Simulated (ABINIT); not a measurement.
# A GW chain in ABINIT: SnS2 (Berndtite-2T)

How does a plane-wave GW calculation on SnS2 (Berndtite-2T) run from the first input to the gap?

Calculated with ABINIT 10.8.3; LDA and many-body steps on it, plane waves.

This is a report of a sequence of runs, with most program output left out.

The database entry behind the starting cell differs from later determinations by our own check (c about 0.5 % short), so it need not match the best structure at ambient conditions.

## (1) The structure

It takes space group P-3m1 (No. 164, trigonal). Conventional cell: a = 3.639 Å, b = 3.639 Å, c = 5.868 Å, α = 90.00°, β = 90.00°, γ = 120.00°. Nearest to Sn lie 6 S at 2.56 Å. S has 3 Sn at 2.56 Å nearest. Farther neighbours and most contacts between anions are not listed.

The cell and positions come from the Crystallography Open Database and are kept as given unless a step says otherwise.

## (2) Ground state

This step: ABINIT 10.8.3; DFT, LDA, plane waves, norm-conserving pseudopotentials.

The ground-state density comes first.

File run.abi:

```
acell 3*1.0 Angstrom
rprim 
  3.639000000016 -0.000000000004 0.000000000000
  -1.819500000005 3.151466444388 0.000000000000
  0.000000000000 0.000000000000 5.868000000000
ntypat 2
znucl 50 16
natom 3
typat 1 2 2
xred 
  0.000000000000 0.000000000000 0.000000000000
  0.333333333333 0.666666666667 0.250000000000
  0.666666666667 0.333333333333 0.750000000000
pp_dirpath "pseudos"
pseudos "Sn.upf, S.upf"
ecut 38
ngkpt 6 6 4
nshiftk 1
shiftk 0 0 0
kptopt 1
chksymbreak 0
nband 22
occopt 1
tolvrs 1e-10
nstep 60
prtwf 0
indata_prefix "in"
outdata_prefix "out"
tmpdata_prefix "tmp"
```

On the command line:

```console
OMP_NUM_THREADS=1 mpirun -n 4 abinit run.abi > log
```

It took 21 s on 4 MPI ranks of Arm Neoverse V2, shared host; peak memory 0.35 GiB.

This step gave:

```yaml
total_energy: -6629.9127 eV
gap: 1.276 eV
k_of_the_valence_top: 0, 0, 0
k_of_the_conduction_bottom: 0.5, 0, 0.25
least_direct_gap: 1.718 eV
pressure: -6.136 GPa
```

The gap is indirect, with the least direct gap 0.44 eV higher.

The cutoff was set for levels, not for stress, so the pressure can be off by some GPa.

## (3) Bands along the symmetry lines

The cheap functional maps the bands first; the places of the edges decide which points the dearer methods must see.

File run.abi:

```
acell 3*1.0 Angstrom
rprim 
  3.639000000016 -0.000000000004 0.000000000000
  -1.819500000005 3.151466444388 0.000000000000
  0.000000000000 0.000000000000 5.868000000000
ntypat 2
znucl 50 16
natom 3
typat 1 2 2
xred 
  0.000000000000 0.000000000000 0.000000000000
  0.333333333333 0.666666666667 0.250000000000
  0.666666666667 0.333333333333 0.750000000000
pp_dirpath "pseudos"
pseudos "Sn.upf, S.upf"
ecut 38
iscf -2
irdden 1
kptopt 0
nkpt 75
kpt 
  0.00000000 0.00000000 0.00000000
  0.06250000 0.00000000 0.00000000
  0.12500000 0.00000000 0.00000000
  0.18750000 0.00000000 0.00000000
  0.25000000 0.00000000 0.00000000
  0.31250000 0.00000000 0.00000000
  0.37500000 0.00000000 0.00000000
  0.43750000 0.00000000 0.00000000
  0.50000000 0.00000000 0.00000000
  0.47916667 0.04166667 0.00000000
  0.45833333 0.08333333 0.00000000
  0.43750000 0.12500000 0.00000000
  0.41666666 0.16666666 0.00000000
  0.39583333 0.20833333 0.00000000
  0.37500000 0.25000000 0.00000000
  0.35416666 0.29166666 0.00000000
  0.33333333 0.33333333 0.00000000
  0.29166666 0.29166666 0.00000000
  0.25000000 0.25000000 0.00000000
  0.20833333 0.20833333 0.00000000
  0.16666666 0.16666666 0.00000000
  0.12500000 0.12500000 0.00000000
  0.08333333 0.08333333 0.00000000
  0.04166667 0.04166667 0.00000000
  0.00000000 0.00000000 0.00000000
  0.00000000 0.00000000 0.06250000
  0.00000000 0.00000000 0.12500000
  0.00000000 0.00000000 0.18750000
  0.00000000 0.00000000 0.25000000
  0.00000000 0.00000000 0.31250000
  0.00000000 0.00000000 0.37500000
  0.00000000 0.00000000 0.43750000
  0.00000000 0.00000000 0.50000000
  0.06250000 0.00000000 0.50000000
  0.12500000 0.00000000 0.50000000
  0.18750000 0.00000000 0.50000000
  0.25000000 0.00000000 0.50000000
  0.31250000 0.00000000 0.50000000
  0.37500000 0.00000000 0.50000000
  0.43750000 0.00000000 0.50000000
  0.50000000 0.00000000 0.50000000
  0.47916667 0.04166667 0.50000000
  0.45833333 0.08333333 0.50000000
  0.43750000 0.12500000 0.50000000
  0.41666666 0.16666666 0.50000000
  0.39583333 0.20833333 0.50000000
  0.37500000 0.25000000 0.50000000
  0.35416666 0.29166666 0.50000000
  0.33333333 0.33333333 0.50000000
  0.29166666 0.29166666 0.50000000
  0.25000000 0.25000000 0.50000000
  0.20833333 0.20833333 0.50000000
  0.16666666 0.16666666 0.50000000
  0.12500000 0.12500000 0.50000000
  0.08333333 0.08333333 0.50000000
  0.04166667 0.04166667 0.50000000
  0.00000000 0.00000000 0.50000000
  0.50000000 0.00000000 0.50000000
  0.50000000 0.00000000 0.43750000
  0.50000000 0.00000000 0.37500000
  0.50000000 0.00000000 0.31250000
  0.50000000 0.00000000 0.25000000
  0.50000000 0.00000000 0.18750000
  0.50000000 0.00000000 0.12500000
  0.50000000 0.00000000 0.06250000
  0.50000000 0.00000000 0.00000000
  0.33333333 0.33333333 0.50000000
  0.33333333 0.33333333 0.43750000
  0.33333333 0.33333333 0.37500000
  0.33333333 0.33333333 0.31250000
  0.33333333 0.33333333 0.25000000
  0.33333333 0.33333333 0.18750000
  0.33333333 0.33333333 0.12500000
  0.33333333 0.33333333 0.06250000
  0.33333333 0.33333333 0.00000000
istwfk *1
nband 27
nbdbuf 5
tolwfr 1e-07
nstep 50
prtwf 0
prtvol 0
indata_prefix "in"
outdata_prefix "out"
tmpdata_prefix "tmp"
```

Elapsed: 30 s, on 4 MPI ranks; peak memory 0.42 GiB.

Numbers from this step:

* gap: 1.228 eV
* k of the valence top: 0.0417, 0.0417, 0
* k of the conduction bottom: 0.5, 0, 0.3125
* least direct gap: 1.718 eV

The gap is 1.228 eV, −0.048 eV from the run before at this level.

The electronic bands at the labelled points (eV, zero at the top of the highest filled band):

```
    point  band 14  band 15  band 16  band 17  band 18  band 19  band 20  band 21
        Γ    -0.69    -0.39    -0.39    -0.01     1.71     3.43     5.26     5.26
  halfway    -2.27    -1.93    -0.21    -0.17     2.45     4.48     6.00     6.13
        M    -2.84    -2.64    -1.12    -0.32     1.55     4.25     5.73     5.95
  halfway    -3.28    -2.79    -1.25    -1.16     1.94     5.63     5.85     6.63
        K    -3.66    -3.32    -1.49    -1.49     1.84     6.84     6.84     7.59
  halfway    -3.40    -1.34    -1.23    -0.17     2.64     5.53     5.57     6.27
        Γ    -0.69    -0.39    -0.39    -0.01     1.71     3.43     5.26     5.26
  halfway    -0.74    -0.74    -0.31    -0.31     2.46     3.48     5.12     5.12
        A    -0.77    -0.77    -0.25    -0.25     2.94     3.51     4.99     4.99
  halfway    -1.79    -1.68    -1.39    -0.43     2.18     4.94     6.13     6.25
        L    -2.47    -1.87    -0.79    -0.69     1.31     4.47     5.31     6.22
  halfway    -3.55    -2.67    -0.60    -0.42     2.21     4.99     5.75     6.10
        H    -4.20    -3.72    -0.37    -0.37     2.93     5.16     5.16     6.88
  halfway    -2.70    -1.82    -0.92    -0.80     2.62     5.15     6.19     6.26
        A    -0.77    -0.77    -0.25    -0.25     2.94     3.51     4.99     4.99
jump to L    -2.47    -1.87    -0.79    -0.69     1.31     4.47     5.31     6.22
  halfway    -2.56    -2.44    -0.77    -0.50     1.27     4.35     6.05     6.35
        M    -2.84    -2.64    -1.12    -0.32     1.55     4.25     5.73     5.95
jump to H    -4.20    -3.72    -0.37    -0.37     2.93     5.16     5.16     6.88
  halfway    -3.97    -3.53    -0.92    -0.92     2.35     5.93     5.93     7.25
        K    -3.66    -3.32    -1.49    -1.49     1.84     6.84     6.84     7.59
```

## (4) Empty states on the mesh, 3×3×2 mesh, 242 bands

The sums over transitions need many empty states on a uniform mesh; this step solves for them.

File run.abi:

```
acell 3*1.0 Angstrom
rprim 
  3.639000000016 -0.000000000004 0.000000000000
  -1.819500000005 3.151466444388 0.000000000000
  0.000000000000 0.000000000000 5.868000000000
ntypat 2
znucl 50 16
natom 3
typat 1 2 2
xred 
  0.000000000000 0.000000000000 0.000000000000
  0.333333333333 0.666666666667 0.250000000000
  0.666666666667 0.333333333333 0.750000000000
pp_dirpath "pseudos"
pseudos "Sn.upf, S.upf"
ecut 38
ngkpt 3 3 2
nshiftk 1
shiftk 0 0 0
kptopt 1
chksymbreak 0
iscf -2
irdden 1
istwfk *1
nband 242
nbdbuf 22
tolwfr 1e-09
nstep 60
prtvol 0
indata_prefix "in"
outdata_prefix "out"
tmpdata_prefix "tmp"
```

Run time: 84 s. Hardware: 4 MPI ranks; peak memory 0.43 GiB; 5.6 min of CPU time.

Numbers from this step:

* gap: 1.718 eV
* k of the valence top: 0, 0, 0
* k of the conduction bottom: 0, 0, 0
* least direct gap: 1.718 eV
* k points computed: 6
* lowest point of the top converged band, above the valence top: 110.1329 eV

On this mesh the gap is 1.718 eV. The earlier step found 1.276 eV, so this mesh misses an edge.

## (5) Screening, 3×3×2 mesh, 220 bands, screening to 179.6 eV

The RPA dielectric matrix is built and inverted for each q.

This step: RPA screening on LDA, plane waves, norm-conserving pseudopotentials.

Edit run.abi of step 4 so:

```diff
@@ -21,10 +21,11 @@
 chksymbreak 0
-iscf -2
-irdden 1
 istwfk *1
-nband 242
-nbdbuf 22
-tolwfr 1e-09
-nstep 60
-prtvol 0
+occopt 1
+irdwfk 1
+optdriver 3
+nband 220
+ecuteps 6.6
+inclvkb 2
+awtr 1
+symchi 1
 indata_prefix "in"
```

Run time: 40 s. Hardware: 4 MPI ranks; peak memory 1.1 GiB.

Numbers from this step:

* ε∞ with local fields, on this mesh, along the program's q direction: 12.77
* the same without local fields: 14.75
* plasma frequency: 26.39 eV
* plane waves in the screening matrix: 373

Local fields lower ε∞ by 13 %. On a Γ-centred mesh this coarse the value itself is usually too large, while a short band sum pulls it down.

## (6) Self-energy, 3×3×2 mesh, 220 bands, screening to 179.6 eV

The self-energy is evaluated for the states that the input lists, and the levels follow from it, in one-shot runs by the linearised quasiparticle equation.

This step: G0W0 on LDA, plane waves, norm-conserving pseudopotentials.

Edit run.abi of step 5 so:

```diff
@@ -24,8 +24,17 @@
 irdwfk 1
-optdriver 3
+optdriver 4
 nband 220
+gwcalctyp 0
+ecutsigx 38
+symsigma 1
+nkptgw 2
+kptgw 
+  0.0000000000 0.0000000000 0.0000000000
+  0.0000000000 0.0000000000 0.5000000000
+bdgw 
+  15 19
+  16 19
 ecuteps 6.6
-inclvkb 2
-awtr 1
-symchi 1
+irdscr 1
+ppmodel 1
 indata_prefix "in"
```

The job ended after 18 s (4 MPI ranks; peak memory 1.1 GiB).

This step gave:

- G0W0 gap on the points computed: 2.855 eV
- starting gap on the mesh: 1.718 eV
- k of the valence top: 0, 0, 0
- k of the conduction bottom: 0, 0, 0
- Z at the valence top: 0.769
- Z at the conduction bottom: 0.794
- least direct G0W0 gap on the computed points: 2.855 eV

The gap on the mesh goes from 1.72 eV to 2.86 eV, a correction of +1.14 eV. The start differs from the 1.28 eV found before because the two sample other k points.

Limits: finite bands, cutoff and mesh; no spin-orbit coupling; coarse k mesh. v1 is the top filled band, c1 the lowest empty one. The levels before and after the correction (eV, zero at the valence-band top of each column):

```
           conduction bottom  valence top
Kohn-Sham               1.72         0.00
     G0W0               2.85         0.00
```

```
             level  energy (eV)
Kohn-Sham  Γ v3-v2       -0.381
Kohn-Sham     Γ v1        0.000
Kohn-Sham     Γ c1        1.718
Kohn-Sham     Γ c2        3.443
     G0W0  Γ v3-v2       -0.344
     G0W0     Γ v1        0.000
     G0W0     Γ c1        2.855
     G0W0     Γ c2        4.602
```

## (7) Where the time went

Times are wall times on 4 MPI ranks of Arm Neoverse V2, shared host, good to a factor of about two.

```
                          step  time  share  memory (GiB)
                  ground state  21 s   11 %          0.35
bands along the symmetry lines  30 s   15 %          0.42
      empty states on the mesh  84 s   43 %          0.43
                     screening  40 s   21 %           1.1
                   self-energy  18 s    9 %           1.1
```

## (8) What came out

| Property | Result |
| --- | --- |
| LDA gap | 1.23 eV, indirect |
| G0W0 gap on the mesh | 2.86 eV |
| G0W0 gap over the zone (rigid shift) | 2.37 eV |
| GW settings | 3×3×2 mesh, 220 bands, screening to 179.6 eV, Godby-Needs plasmon pole |
| known limits | not at the basis limit; no spin-orbit coupling; coarse k mesh |

What this shows: G0W0 moves the gap on the mesh from 1.72 eV to 2.86 eV (+1.14 eV), with Z of 0.77 and 0.79 at the edges. The mesh misses the band edges by 0.49 eV in all; a rigid shift gives 2.37 eV for the zone. Local fields lower the RPA ε∞ on this mesh from 14.75 to 12.77; a Γ-centred mesh this coarse tends to raise both, most where the direct gap is narrow, while a short band sum lowers them. Only 2 of the mesh's irreducible points were corrected, so a valley elsewhere could overtake. The dearest step here is «empty states on the mesh». Bands and cutoff are finite, so the gap is not at the basis limit. The miss can reach some tenths of an eV and take either sign; the mesh is an error of its own. In the G0W0 run levels were corrected at 2 k points alone, so a gap called «on the mesh» is the least over those, and an edge elsewhere would be missed. A denser mesh or path gives a starting gap of 1.23 eV: the GW mesh misses a band edge, so its gaps are not the fundamental one. The 3×3×2 mesh is coarse for this cell, which bears on the long-range parts of exchange and screening. The many-body steps are scalar-relativistic: spin-orbit coupling is not in them.

[Paths, hosts, dates, memory and timing lines, banners, echoed tables and standing remarks are left out of the program output.]

[Logs are printed without paths, hosts, clocks, repeated set-up lines and the standing remarks that a program may print on its own settings, such as how far it seeks lower states.]

[Runs of the session that timed out or met a known fault of the program may be left out.]

[Hosts, paths, dates, database ids (printed as entryN), source tags and the programs' standing remarks are cut or masked in the printed files.]

[G0W0 gaps are taken among the corrected bands and points alone; a level outside them can change the order at an edge.]

[Where the unnamed code stands beside ABINIT at settings called matched, ABINIT's density can come from a denser mesh and the files from another edition; pairs whose starting gaps differed by over 0.03 eV were left out, so agreement reads better than it is.]
